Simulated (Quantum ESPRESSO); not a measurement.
Entries from a set of simulations; values are calculated unless marked as measured.

How BeSe (F-43m) screens a charge (Quantum ESPRESSO). The structure is cubic, space group F-43m (No. 216). Conventional cell: a = 5.130 Å, b = 5.130 Å, c = 5.130 Å, α = 90.00°, β = 90.00°, γ = 90.00°. Be has 4 Se at 2.22 Å nearest. Nearest to Se lie 4 Be at 2.22 Å. Farther neighbours and most contacts between anions are not listed. The calculation used Quantum ESPRESSO plane-wave DFT, PBEsol, GBRV 1.5 PBEsol potentials; DFPT dielectric tensors, Born charges and zone-centre modes of the host (and 1 further level or step) in Quantum ESPRESSO 7.5, with pp set GBRV 1.5 PBEsol, k points 8x8x8 Gamma-centred, cutoff 544.228 eV, 9 bands, potential files Se: se_pbesol_v1.uspp.F.UPF, Be: be_pbesol_v1.4.uspp.F.UPF, valence Se: 6.0, Be: 4.0 e, potential kinds Se: us, Be: us, cell from relaxed with Quantum ESPRESSO at this level in an earlier run in one of its runs. The electronic dielectric constant, mean is 6.19, the static dielectric constant, mean is 7.86 and the lowest optical mode is 509 cm⁻¹. The highest optical mode without the long-range field is 509 cm⁻¹. It took 2 runs, 40 s in all on 4 MPI ranks of Intel Xeon Platinum 8488C (Sapphire Rapids), shared host (the runs of this entry). The electrons alone screen by 6.19 on average and the ions raise this to 7.86, so the ions give 21 % of the static constant. All optical modes are real, so the cell is stable against zone-centre distortions; other wavevectors weren't tested.

```xyz
2
Lattice="0.0000 2.5649 2.5649 2.5649 0.0000 2.5649 2.5649 2.5649 0.0000" Properties=species:S:1:pos:R:3 pbc="T T T"
Be    0.0000    0.0000    0.0000
Se    3.8474    3.8474    3.8474
```

[Logs are printed without paths, hosts, clocks, repeated set-up lines and the standing remarks that a program may print on its own settings, such as how far it seeks lower states.]

[Hosts, paths, dates, database ids (printed as entryN), source tags and the programs' standing remarks are cut or masked in the printed files.]
